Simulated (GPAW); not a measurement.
## A GW run on TePb (Fm-3m) in GPAW, with inputs changed

A base run on TePb (Fm-3m), then changed inputs.

Calculated with GPAW 26.7.0; PBE and many-body steps on it, plane waves.

### Step 1. Set-up

The structure is cubic, space group Fm-3m (No. 225). Conventional cell: a = 6.462 Å, b = 6.462 Å, c = 6.462 Å, α = 90.00°, β = 90.00°, γ = 90.00°. Nearest to Te lie 6 Pb at 3.23 Å. Nearest to Pb lie 6 Te at 3.23 Å. Farther neighbours and most contacts between anions are not listed.

Structure file:

```cif
data_structure
_symmetry_space_group_name_H-M 'P 1'
_symmetry_Int_Tables_number 1
_cell_length_a 4.5693
_cell_length_b 4.5693
_cell_length_c 4.5693
_cell_angle_alpha 60.000
_cell_angle_beta 60.000
_cell_angle_gamma 60.000
_cell_volume 67.46
loop_
_atom_site_label
_atom_site_type_symbol
_atom_site_fract_x
_atom_site_fract_y
_atom_site_fract_z
_atom_site_occupancy
Te1 Te 0.50000 0.50000 0.50000 1
Pb2 Pb 0.00000 0.00000 0.00000 1
```

The cell and positions come from the Crystallography Open Database and are kept as given unless a step says otherwise. Spin-orbit coupling is left out unless a step names it.

### Step 2. Base

This step: GPAW 26.7.0; G0W0 on PBE, plane waves, PAW.

G0W0 replaces the xc potential by the self-energy, built once from these orbitals. Only a window of levels is corrected, while the sums run over the empty bands that the input names.

Contents of run.py:

```python
import json
import numpy as np
from gpaw.mpi import world
from gpaw.response.g0w0 import G0W0

gw = G0W0('full.gpw',
    filename='gw',
    kpts=[0, 7],
    bands=(8, 12),
    ecut=100,
    nbands=153,
    integrate_gamma='WS',
    mpa={'npoles': 4, 'wrange': [0, 40], 'varpi': 20.0, 'eta0': 0.01, 'eta_rest': 1.0, 'alpha': 1})
gw.calculate()
res = {mode: {k: v for k, v in r.items() if k != 'sigma_eskwn'}
       for mode, r in gw.all_results.items()}

if world.rank == 0:
    with open('result.json', 'w') as f:
        json.dump(res, f, default=lambda x: x.tolist())
```

Started as:

```bash
mpirun -n 4 gpaw python run.py
```

Numbers of over 12 decimals in the logs are rounded to 6 here.

The log of the run:

```text
Using integrator: PointIntegrator
FrequencyGridDescriptor(from 0.000+0.010j to 40.000+20.000j eV, 8 points)
Nonperiodic BCs:  [False False False]
Using integrator: PointIntegrator
FrequencyGridDescriptor(from 0.000+0.010j to 40.000+20.000j eV, 8 points)
Nonperiodic BCs:  [False False False]
  ___  _ _ _
 |   || | | |
 | | || | | |
 |__ ||_____|
 |___|

BZ k-points: Symmetries present (total): 48

  [... matrices ...]
64 k-points: 4 x 4 x 4 Monkhorst-Pack grid + [1/8,1/8,1/8]
8 k-points in the irreducible part of the Brillouin zone
       k-points in crystal coordinates                weights
   0:     0.00000000    0.00000000    0.00000000          1/64
   1:     0.25000000    0.25000000    0.00000000          6/64
   2:     0.25000000    0.25000000    0.25000000          8/64
   3:     0.50000000    0.25000000   -0.25000000          6/64
   4:     0.50000000    0.25000000    0.25000000         12/64
   5:     0.50000000    0.50000000    0.00000000          3/64
   6:     0.50000000    0.50000000    0.25000000         24/64
   7:     0.50000000    0.50000000    0.50000000          4/64

Distributing spins, k-points and bands (1 x 2 x 4) over 4 processes
Number of blocks: 1

Quasi particle states:
k-points (IBZ indices): [0, 7]
Band range: (8, 12)
  [... matrices ...]
Computational parameters:
Plane wave cut-off: 100 eV
Number of bands: 153
Coulomb cutoff: None
Broadening: 0.1 eV

fxc modes: GW
Kernel: RPA
Using multipole approximation:
  Number of poles: 4
  Energy range: Re(E[-1]) = 1.470 Hartree
  Imaginary range: Im(E[-1]) = 0.735 Hartree
  Imaginary shift: Im(E[1]) = 0.037 Hartree
  Imaginary Origin shift: Im(E[0])= 0.000 Hartree
Summing all q:

Calculating screened Coulomb potential
No Coulomb truncation
FrequencyGridDescriptor(from 0.000+0.010j to 40.000+20.000j eV, 8 points)
Removing empty qpoint cache files...

Calculating chi0 body with:
    Ground state adapter containing:
    Number of spins: 1
    Number of kpoints: 64
    Number of irreducible kpoints: 8
    Number of completely occupied states: 10
    Number of partially occupied states: 10
    Occupied states memory: 2.109375 M / cpu

    Linear response parametrization:
    q_c: [0.0, 0.0, 0.0]
    Number of frequency points: 8
    Planewave cutoff: 100.0
    Number of bands: 153
    Number of planewaves: 169
    Broadening (eta): 1e-06
    comm.size: 4
    kncomm.size: 4
    blockcomm.size: 1

    Memory estimate of potentially large arrays:
        chi0_wGG: 3.486450 M / cpu
Integrating chi0 body.

Symmetries of q_c:
    Direct symmetries (Uq -> q): 48
    Indirect symmetries (TUq -> q): 0
In total 48 allowed symmetries.

  [... matrices ...]
8 groups of equivalent kpoints. 87.5% reduction.

Integral kind: response function
Integrating chi0 head and wings.

Symmetries of q_c:
    Direct symmetries (Uq -> q): 48
    Indirect symmetries (TUq -> q): 0
In total 48 allowed symmetries.

  [... matrices ...]
8 groups of equivalent kpoints. 87.5% reduction.

Integral kind: response function wings

Calculating chi0 body with:
    Ground state adapter containing:
    Number of spins: 1
    Number of kpoints: 64
    Number of irreducible kpoints: 8
    Number of completely occupied states: 10
    Number of partially occupied states: 10
    Occupied states memory: 2.109375 M / cpu

    Linear response parametrization:
[... the further q-points ...]

Results:
f:      Occupation numbers
eps:     KS-eigenvalues [eV]
vxc:     KS vxc [eV]
exx:     Exact exchange [eV]
sigma:   Self-energies [eV]
dsigma:  Self-energy derivatives
Z:       Renormalization factors
qp:      QP-energies [eV]

k-point 0 (0): (0.000, 0.000, 0.000)                GW
band       f     eps     vxc     exx   sigma  dsigma       Z      qp
                                                                   GW
   8   1.000   4.304 -13.261 -15.247   1.564  -0.356   0.738   3.994
   9   1.000   4.304 -13.261 -15.247   1.565  -0.356   0.738   3.994
  10   0.000   9.720 -12.873  -8.253  -4.535  -0.371   0.729   9.783
  11   0.000   9.720 -12.873  -8.253  -4.535  -0.371   0.729   9.783

k-point 1 (7): (0.500, 0.500, 0.500)                GW
band       f     eps     vxc     exx   sigma  dsigma       Z      qp
                                                                   GW
   8   1.000   4.768 -13.770 -15.516   1.324  -0.336   0.748   4.452
   9   1.000   5.697 -14.481 -15.155   0.484  -0.307   0.765   5.551
  10   0.000   6.389 -11.263  -8.147  -3.175  -0.286   0.778   6.343
  11   0.000   6.914 -11.613  -8.514  -3.200  -0.297   0.771   6.836
```

Wall time 66 s (4 MPI ranks of Arm Neoverse V1, shared host); peak memory 1.4 GiB; 4.4 min of CPU time.

This step gave:

| Quantity | Value |
| --- | --- |
| G0W0 gap on the points computed | 0.7921 eV |
| least direct G0W0 gap on the computed points | 0.7921 eV |
| Z at the valence top | 0.7649 |
| Z at the conduction bottom | 0.7779 |
| starting gap on the mesh | 0.6927 eV |
| k of the valence top | 0.5, 0.5, 0.5 |
| k of the conduction bottom | 0.5, 0.5, 0.5 |

The gap on the mesh goes from 0.69 eV to 0.79 eV, a correction of +0.10 eV.

### Step 3. Number of poles

run.py: that of step 2 with these lines changed.

```diff
@@ -12,3 +12,3 @@
     integrate_gamma='WS',
-    mpa={'npoles': 4, 'wrange': [0, 40], 'varpi': 20.0, 'eta0': 0.01, 'eta_rest': 1.0, 'alpha': 1})
+    mpa={'npoles': 6, 'wrange': [0, 60], 'varpi': 20.0, 'eta0': 0.01, 'eta_rest': 1.0, 'alpha': 1})
 gw.calculate()
```

Started as:

```bash
mpirun -n 4 gpaw python run.py
```

The log of the run:

```text
Using integrator: PointIntegrator
FrequencyGridDescriptor(from 0.000+0.010j to 60.000+20.000j eV, 12 points)
Nonperiodic BCs:  [False False False]
Using integrator: PointIntegrator
FrequencyGridDescriptor(from 0.000+0.010j to 60.000+20.000j eV, 12 points)
Nonperiodic BCs:  [False False False]
  ___  _ _ _
 |   || | | |
 | | || | | |
 |__ ||_____|
 |___|

BZ k-points: Symmetries present (total): 48

  [... matrices ...]
64 k-points: 4 x 4 x 4 Monkhorst-Pack grid + [1/8,1/8,1/8]
8 k-points in the irreducible part of the Brillouin zone
       k-points in crystal coordinates                weights
   0:     0.00000000    0.00000000    0.00000000          1/64
   1:     0.25000000    0.25000000    0.00000000          6/64
   2:     0.25000000    0.25000000    0.25000000          8/64
[...]
6:     0.50000000    0.50000000    0.25000000         24/64
   7:     0.50000000    0.50000000    0.50000000          4/64

Distributing spins, k-points and bands (1 x 2 x 4) over 4 processes
Number of blocks: 1

Quasi particle states:
k-points (IBZ indices): [0, 7]
Band range: (8, 12)
  [... matrices ...]
Computational parameters:
Plane wave cut-off: 100 eV
Number of bands: 153
Coulomb cutoff: None
Broadening: 0.1 eV

fxc modes: GW
Kernel: RPA
Using multipole approximation:
  Number of poles: 6
  Energy range: Re(E[-1]) = 2.205 Hartree
  Imaginary range: Im(E[-1]) = 0.735 Hartree
  Imaginary shift: Im(E[1]) = 0.037 Hartree
  Imaginary Origin shift: Im(E[0])= 0.000 Hartree
Summing all q:

Calculating screened Coulomb potential
No Coulomb truncation
FrequencyGridDescriptor(from 0.000+0.010j to 60.000+20.000j eV, 12 points)
Removing empty qpoint cache files...

Calculating chi0 body with:
    Ground state adapter containing:
    Number of spins: 1
[...]
Number of frequency points: 12
    Planewave cutoff: 100.0
    Number of bands: 153
    Number of planewaves: 169
    Broadening (eta): 1e-06
    comm.size: 4
    kncomm.size: 4
    blockcomm.size: 1

    Memory estimate of potentially large arrays:
        chi0_wGG: 5.229675 M / cpu
Integrating chi0 body.

Symmetries of q_c:
    Direct symmetries (Uq -> q): 48
    Indirect symmetries (TUq -> q): 0
In total 48 allowed symmetries.

  [... matrices ...]
8 groups of equivalent kpoints. 87.5% reduction.

Integral kind: response function
Integrating chi0 head and wings.

Symmetries of q_c:
    Direct symmetries (Uq -> q): 48
    Indirect symmetries (TUq -> q): 0
In total 48 allowed symmetries.

  [... matrices ...]
8 groups of equivalent kpoints. 87.5% reduction.

Integral kind: response function wings

Calculating chi0 body with:
    Ground state adapter containing:
    Number of spins: 1
    Number of kpoints: 64
    Number of irreducible kpoints: 8
    Number of completely occupied states: 10
    Number of partially occupied states: 10
    Occupied states memory: 2.109375 M / cpu

    Linear response parametrization:
[... the further q-points ...]

Results:
f:      Occupation numbers
eps:     KS-eigenvalues [eV]
vxc:     KS vxc [eV]
exx:     Exact exchange [eV]
sigma:   Self-energies [eV]
dsigma:  Self-energy derivatives
Z:       Renormalization factors
qp:      QP-energies [eV]

k-point 0 (0): (0.000, 0.000, 0.000)                GW
band       f     eps     vxc     exx   sigma  dsigma       Z      qp
                                                                   GW
   8   1.000   4.304 -13.261 -15.247   1.600  -0.362   0.734   4.021
   9   1.000   4.304 -13.261 -15.247   1.600  -0.362   0.734   4.021
  10   0.000   9.720 -12.873  -8.253  -4.537  -0.378   0.726   9.781
[...]
k-point 1 (7): (0.500, 0.500, 0.500)                GW
band       f     eps     vxc     exx   sigma  dsigma       Z      qp
                                                                   GW
[...]
10   0.000   6.389 -11.263  -8.147  -3.170  -0.288   0.777   6.348
  11   0.000   6.914 -11.613  -8.514  -3.190  -0.298   0.771   6.844
```

It took 85 s on 4 MPI ranks; peak memory 1.3 GiB; 5.6 min of CPU time.

This step gave:

- G0W0 gap on the points computed: 0.8009 eV
- least direct G0W0 gap on the computed points: 0.8009 eV
- Z at the valence top: 0.7626
- Z at the conduction bottom: 0.7766
- starting gap on the mesh: 0.6927 eV
- k of the valence top: 0.5, 0.5, 0.5
- k of the conduction bottom: 0.5, 0.5, 0.5

Against G0W0 in GPAW (4×4×4 mesh, 153 bands, screening to 100 eV, multipole), the gap moves by +0.009 eV.

### Step 4. Side by side

Times are wall times on 4 MPI ranks of Arm Neoverse V1, shared host, good to a factor of about two.

```
            run   mesh  bands  screening cutoff (eV)  DFT gap (eV)  gap on the mesh (eV)  direct (eV)  time
           base  4×4×4    153                    100         0.693                 0.792        0.792  66 s
number of poles  4×4×4    153                    100         0.693                 0.801        0.801  85 s
```

### Step 5. Outcome

```json
{
  "base": "0.792 eV",
  "number of poles": "0.801 eV",
  "known limits": "not at the basis limit; model gap, bands may invert with spin-orbit coupling; no spin-orbit coupling; coarse k mesh"
}
```

**Reading.** Number of poles: +0.009 eV against base. Bands and cutoff are finite, so the gap is not at the basis limit. The miss can reach some tenths of an eV and take either sign; the mesh is an error of its own. These stock PAW sets were not made for GW; the filled d or f shell of Te lies in the frozen core, which bears on start and correction. In the G0W0 runs levels were corrected at 2 k points alone, so a gap called «on the mesh» is the least over those, and an edge elsewhere would be missed. The 4×4×4 mesh is coarse for this cell, which bears on the long-range parts of exchange and screening. Where an edge is built on 6p states of lead, bismuth or thallium, scalar-relativistic gaps usually stand too wide, by a few tenths to over one eV. With atoms this heavy and so narrow a gap, spin-orbit coupling can invert the bands. These scalar-relativistic gaps are then model values, not to be set against experiment, and a spin-orbit change taken from DFT can't simply be added.

[Paths, hosts, dates, memory and timing lines, banners, echoed tables and standing remarks are left out of the program output.]

[Logs are printed without paths, hosts, clocks, repeated set-up lines and the standing remarks that a program may print on its own settings, such as how far it seeks lower states.]

[Runs of the session that timed out or met a known fault of the program may be left out.]

[Hosts, paths, dates, database ids (printed as entryN), source tags and the programs' standing remarks are cut or masked in the printed files.]
